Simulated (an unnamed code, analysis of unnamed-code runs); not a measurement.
# V_O in MgO (Fm-3m), charge 0, part 2 of 2

One charge state (0) of a vacancy in MgO (Fm-3m), run in a cell of 54 host atoms with 1 O taken out.

unnamed code; plane-wave PAW DFT, PBEsol; relaxation and single points of a defect supercell.

So far: The starting structure; Geometry, PBEsol.

## 3. Single point on the relaxed structure

Level of this step: plane-wave PAW DFT, PBEsol; single point of a neutral defect supercell on the structure relaxed with PBEsol; PAW set soft_1 (unnamed code).

Defect states can disperse in a cell of this size, so the energy is taken again at a 2×2×2 shifted mesh, on the relaxed structure. This run also reports how far each state near the gap is spread.

The sampling is now a 2×2×2 shifted mesh.

Contents of q0.point/input.yaml:

```yaml
crystal:
  checkpoint: "../q0.relax_smeared.run"
  host: checkpoint
basis:
  ecutwfc: 420
  xc_grid: 2
hamiltonian:
  xc: pbesol
  pseudopotentials: { kind: paw, paw: { folder: soft_1 }, xc_functional: pbe }
kpoints:
  mp_grid: { grid: [2, 2, 2], shift: [0.5, 0.5, 0.5] }
scf:
  occupations: { method: fermi_dirac, width: 0.01 }
  max_iter: 100
output:
  forces: true
  eigenvalues: true
  charged_corrections:
    epsilon: 3.24
    static_epsilon: 10.37
    defect_position: [0.5, 0.5, 0.5]
  eigenstates: { localisation: true }
  populations: true
  band_densities: [{ bands: [v1, v1] }, { bands: [c1, c1] }]
  write_density: true
  write_potential: true
  volumetric_format: npy
  elf: true
checkpoint:
  read: "../q0.relax_smeared.run"
  write: "../q0.point.run"
  compress: false
  write_wavefunctions: false
  write_every: 100000
```

Run with:

```bash
$ dft run input.yaml --threads 4 --pin off --max-ram 11304MiB --backend cpu --events-out ev --progress --plain --runs-dir out
```

Numbers of over 12 decimals in the logs are rounded to 6 here.

What it wrote:

```text
[...]
Warning: the atoms were moved onto the symmetric positions of the space group found under crystal.symmetry.tolerance 1.0e-5 (fractional; [...]
Warning: crystal.symmetry: narrowed to the stabiliser of the k-point mesh — unitary ops 48 → 12; [...]
Warning: checkpoint.read: the run can stay near the saved state's solution: 39 site(s) moved relative to the saved geometry (max |Δs| = 3.739e-6 fractional); [...]
crystal.checkpoint: the structure is that of <dir>, a `relax` run, at its step 5: its result, under pbesol at a charge of 0 e; 53 atoms read, 0 with a starting moment; crystal.structure_sha256 for this input is
[...]
Crystal: 53 atoms, lattice volume = 505.423 Å³
Basis set: ecut = 420 eV, 9841 PW (Γ), exchange–correlation on 120×120×120 points (8 copies of the dense FFT grid, shifted against one another)
Bands: 266, of which v1, the nominal top of the filled ones, is band 213 counted from 1 (212 counted from 0)
Symmetry: 1 space group operations
k-points: 4 of 8 (time reversal used)
[...]
iter 1 solved again at ethr=2.56e-5 eV; its pass at ethr=3.10e-3 eV (dr2=1.09e-1 eV) is discarded
[...]
SCF iter   7: F=-66283.527534 eV  HF=-66283.527534 eV  |F-HF|=4.38e-8  |Δ(HF+E_count)|=   2.68e-7  Δρ=4.29e-6  dr2=8.59e-8  ethr=2.35e-11  ⟨swp⟩=11.5  Hψ=8309  notcnv=0
SCF 1 converged in 7 iterations: F = -66283.527534 eV  dr2 = 8.59e-8
[...]
SCF converged after 7 iterations
Free energy (F): -66283.527534 eV
[...]
Internal energy: -66283.527534 eV  (E = F + TS)
E sigma→0 (E₀):  -66283.527534 eV
Fermi energy:    11.847514 eV
[...]
--- Forces (eV/Å), atoms counted from 1 ---
  atom   1  Mg     0.00000009     0.00000016     0.00000006
  atom   2  O      0.00182722     0.00182722     0.00182718
  [... 21 atoms left out ...]
  atom  24  O      0.00000015     0.05585436    -0.05585437
  [... 3 atoms left out ...]
  atom  28  Mg    -0.00025192    -0.00025164     0.20247241
  atom  29  O      0.05574786     0.05574794    -0.00053971
  [... 2 atoms left out ...]
  atom  32  Mg    -0.00025187     0.20247235    -0.00025167
  [... 1 atom left out ...]
  atom  34  Mg    -0.20247131     0.00025187     0.00025184
  [... 4 atoms left out ...]
  atom  39  O     -0.05585438     0.05585427     0.00000015
  [... 4 atoms left out ...]
  atom  44  Mg     0.20247127    -0.00025179    -0.00025186
  atom  45  O     -0.00053957     0.05574812     0.05574795
  atom  46  Mg     0.00025181    -0.20247209     0.00025173
  [... 3 atoms left out ...]
  atom  50  Mg     0.00025191     0.00025180    -0.20247236
  [... 3 atoms left out ...]
  max |Σ_I F_I| component: 2.85e-6 eV/Å
--- Band table (eV) ---
[...]
[... further k-points left out ...]
--- Löwdin populations: 53 sites ---
  site symbol       q [e]
     0     Mg      8.4703
     1      O      7.3793
  [... 21 atoms left out ...]
    23      O      7.3859
  [... 3 atoms left out ...]
    27     Mg      8.6166
    28      O      7.3857
  [... 2 atoms left out ...]
    31     Mg      8.6166
  [... 1 atom left out ...]
    33     Mg      8.6166
  [... 4 atoms left out ...]
    38      O      7.3859
  [... 4 atoms left out ...]
    43     Mg      8.6166
    44      O      7.3857
    45     Mg      8.6166
  [... 3 atoms left out ...]
    49     Mg      8.6166
  [... 3 atoms left out ...]
  spilling = 0.010331 (of n_electrons = 426.000000)
--- Band densities, each state counted as filled ---
  window                                       electrons  max residual (eV)  cut levels
  bands: [v1, v1]                               2.000000             1.3e-9           0
  bands: [c1, c1]                               2.000000             7.4e-5           0
```

Wall time 38 s (4 threads of Arm Neoverse V1, shared host); peak memory 2.6 GiB.

The column dr2 measures how far the density is from self-consistency, as an energy; F and HF (Harris–Foulkes) agree once it is small.

Under PBEsol at a 2×2×2 shifted mesh the largest force component on this structure is 0.20 eV/Å, so it isn't at rest in these settings.

From eigenstates.tsv, first k-point; energies on the run's zero. The participation number counts the atoms that a state is spread over, of 53; bands count from 0.

| spin | band | energy (eV) | occupation | participation | largest share on | share |
| --- | --- | --- | --- | --- | --- | --- |
| both | 207 | 7.219 | 2.00 | 23.2 | O12 | 0.06 |
| both | 208 | 7.371 | 2.00 | 26.7 | O2 | 0.06 |
| both | 209 | 7.371 | 2.00 | 26.7 | O2 | 0.06 |
| both | 210 | 7.641 | 2.00 | 27.7 | O20 | 0.04 |
| both | 211 | 7.641 | 2.00 | 27.7 | O4 | 0.04 |
| both | 212 | 10.230 | 2.00 | 13.0 | Mg28 | 0.11 |
| both | 213 | 13.174 | 0.00 | 51.6 | O6 | 0.02 |
| both | 214 | 14.364 | 0.00 | 32.4 | Mg28 | 0.05 |
| both | 215 | 14.673 | 0.00 | 18.3 | Mg32 | 0.11 |
| both | 216 | 14.673 | 0.00 | 18.3 | Mg34 | 0.11 |
| both | 217 | 15.289 | 0.00 | 48.4 | O2 | 0.03 |

Under PBEsol at the first k-point of a 2×2×2 shifted mesh, the highest filled state is spread over 13 of 53 atoms, and the lowest empty one, 2.94 eV above it, is spread over 52 of 53 atoms.

Valence electrons by atom (Löwdin), nearest atoms first, with the excess over far atoms of the same element, which can also hold differences between inequivalent host sites (the log counts sites from 0):

| atom | distance from the centre (Å) | electrons | excess |
| --- | --- | --- | --- |
| Mg46 | 2.13 | 8.617 | 0.145 |
| Mg34 | 2.13 | 8.617 | 0.145 |
| Mg28 | 2.13 | 8.617 | 0.145 |
| Mg50 | 2.13 | 8.617 | 0.145 |
| Mg44 | 2.13 | 8.617 | 0.145 |
| Mg32 | 2.13 | 8.617 | 0.145 |
| O29 | 2.98 | 7.386 | 0.004 |
| O45 | 2.98 | 7.386 | 0.004 |

Smooth density of the highest filled band in the ac plane at fractional y = 0.500, through the centre, with atoms of O within 0.45 Å of it.

Values in Å⁻³, 13 rows by 16 columns, each cell a mean:
```
0.00 0.01 0.00 0.00 0.00 0.00 0.00 0.01 0.01 0.00 0.00 0.00 0.00 0.00 0.00 0.00
0.00 0.02 0.03 0.01 0.00 0.00 0.00 0.02 0.03 0.00 0.00 0.00 0.00 0.00 0.00 0.00
0.00 0.00 0.02 0.07 0.01 0.00 0.00 0.03 0.06 0.01 0.00 0.00 0.00 0.00 0.00 0.00
0.00 0.00 0.00 0.01 0.00 0.01 0.02 0.01 0.01 0.00 0.00 0.00 0.00 0.00 0.00 0.00
0.00 0.00 0.00 0.00 0.01 0.04 0.07 0.07 0.05 0.02 0.00 0.00 0.00 0.00 0.00 0.00
0.00 0.01 0.01 0.01 0.01 0.05 0.10 0.12 0.11 0.07 0.02 0.00 0.02 0.01 0.01 0.00
0.00 0.02 0.04 0.07 0.01 0.03 0.09 0.13 0.13 0.11 0.06 0.01 0.04 0.06 0.03 0.01
0.00 0.00 0.00 0.00 0.00 0.01 0.04 0.08 0.11 0.11 0.07 0.02 0.00 0.01 0.00 0.00
0.00 0.00 0.00 0.00 0.00 0.00 0.00 0.02 0.05 0.06 0.04 0.02 0.00 0.00 0.00 0.00
0.00 0.00 0.00 0.00 0.00 0.00 0.00 0.02 0.01 0.01 0.01 0.00 0.02 0.01 0.00 0.00
0.00 0.00 0.00 0.00 0.00 0.00 0.00 0.03 0.06 0.01 0.00 0.00 0.04 0.06 0.01 0.00
0.00 0.00 0.00 0.00 0.00 0.00 0.00 0.01 0.03 0.00 0.00 0.00 0.00 0.01 0.03 0.01
0.00 0.00 0.00 0.00 0.00 0.00 0.00 0.00 0.01 0.00 0.00 0.00 0.00 0.00 0.00 0.01
```
Columns run along a (8.9 Å), rows up along c (8.9 Å). Atoms in or near the plane, at fractional coordinates: O at (0.17, 0.17), O at (0.17, 0.50), O at (0.17, 0.83), O at (0.50, 0.17), O at (0.50, 0.83), O at (0.83, 0.17), O at (0.83, 0.50), O at (0.83, 0.83).

Smooth density of the lowest empty band in the ac plane at fractional y = 0.500, through the centre, with atoms of O within 0.45 Å of it.

Ten steps, logarithmic in the rise over the least value, from '_' (0.000 Å⁻³) to '@' (0.057 Å⁻³), each cell a mean:
```
++==--------==----::....::--------::::..::--==++++
==--::--::::--==--..::----::------::__::--..--==++
==::++####==::----..==##%%**------::..++##**----==
==::++%%@@%%--::--::--%%@@%%++::----..++%%@@**::--
----::##@@%%==::====::++%%##++..::--::::**%%##--::
--==::::++++::--++++==::--==--..::----::::====::..
--==----::..::++******++--______::------::..____::
--------====++**######**++--::::::------------::--
::....::--==++**######****++==--::::....::--------
::__--==----++**######****++==----..__::--::::----
::..++%%%%==--++********++++++====::__==####==::--
--..++%%@@**::--++****++++++++++++==..==%%@@##::::
--::--##%%**::..==++++++++++******++--::##@@##--..
----::--++++::__::--==++++****####**++----****::..
--------::..__..::----==++**########**++--....__..
------------::::::::::--++**########**++==--::::::
--::..::----------::....--++**####**++--------==--
--__..::..::------..__....::==****++::..--::::--==
--..++##**--::----..--++**++::==++==..**%%##--::==
--..++%%@@**::::--::--##@@%%++::==--..**@@@@**::--
==--::##%%##==..----::**%%@@##::----::==%%@@##----
++==--::++++--__------::++**++..::----::--++++::--
++++++--....__..--------::....__::--==--::::::--==
++++++====----------------::::::--------======++++
```
Columns run along a (8.9 Å), rows up along c (8.9 Å). Atoms in or near the plane, at fractional coordinates: O at (0.17, 0.17), O at (0.17, 0.50), O at (0.17, 0.83), O at (0.50, 0.17), O at (0.50, 0.83), O at (0.83, 0.17), O at (0.83, 0.50), O at (0.83, 0.83).

Electrostatic potential energy in the ac plane at fractional y = 0.500, through the centre, with atoms of O within 0.45 Å of it. With pseudopotentials it is smooth inside the atoms' cores, unlike the true potential.

Ten even steps from '0' (-32 eV) to '9' (13 eV), each cell a mean:
```
9999999999999999999999999
9987899999877999999779999
9951269999721599998313899
9950027999710059999300389
9983015999951039999720279
9998547999996459999974489
9999999999999999999999999
9999999999999999999999999
9999999999999999999999999
9987899999999999999779999
9951279999999999998313899
9950027999999999999300389
9983015999999999999720279
9998547999999999999974489
9999999999999999999999999
9999999999999999999999999
9999999999999999999999999
9987899999878999999779999
9951269999721599998313899
9950027999710059999300389
9983005999951039999720179
9998547999996459999974489
9999999999999999999999999
9999999999999999999999999
```
Columns run along a (8.9 Å; values clipped at the 3rd and 97th percentile), rows up along c (8.9 Å). Atoms in or near the plane, at fractional coordinates: O at (0.17, 0.17), O at (0.17, 0.50), O at (0.17, 0.83), O at (0.50, 0.17), O at (0.50, 0.83), O at (0.83, 0.17), O at (0.83, 0.50), O at (0.83, 0.83).

From the caveats of place-levels on the PBEsol run of this state at a 2×2×2 shifted mesh, each cut to its opening words:

- charge 0: its alignment with the host at atomic sites is doubtful: the cell is too small to show whether the defect's potential has decayed: take a larger one

## 4. Results

```yaml
charge: 0
total_moment: none, the run has no spin polarisation
energy_gained_in_the_first_finished_relaxation_of_this_state_as_set_up: 0.74 eV, from the randomly displaced start
largest_displacement_from_the_ideal_sites: 0.02 Å
atoms_nearest_to_the_centre: Mg 2.13, Mg 2.13, Mg 2.13, Mg 2.13, Mg 2.13, Mg 2.13 Å
highest_filled_state_at_the_first_k_point: spread over 13 of 53 atoms
lowest_empty_state_at_the_first_k_point: 2.94 eV above it, spread over 52 of 53 atoms
```

What this shows: At charge 0 the cell relaxes by 0.74 eV from its start (a figure that depends in part on that start) in its first finished relaxation; after the last one (PBEsol) atoms stand up to 0.02 Å from the ideal sites; at the first k-point the highest filled state is spread over 13 of 53 atoms and the lowest empty one lies 2.94 eV above it. place-levels (PBEsol) holds charge 0 at 0 μB, and puts (+1/0) at 2.58 eV above the valence top, with a gap of 4.62 eV. The energy fell by 0.737 eV from the randomly displaced start; against the sites as typed, Mg50 ends farthest off, by 0.02 Å. Keep in mind: the images are only 8.9 Å apart; PBEsol makes the gap too small and tends to spread out bound carriers; force components of up to 0.20 eV/Å remain in a run at the final settings.

[Logs are printed without paths, hosts, clocks, repeated set-up lines and the standing remarks that a program may print on its own settings, such as how far it seeks lower states.]

[Hosts, paths, dates, database ids (printed as entryN), source tags and the programs' standing remarks are cut or masked in the printed files.]

[A defect's name tells the site on which it was built; relaxed atoms can leave that site.]

[For some hosts the program warned that the k-mesh of the response run may be too coarse for force constants and the static dielectric constant; such warnings are not shown here.]
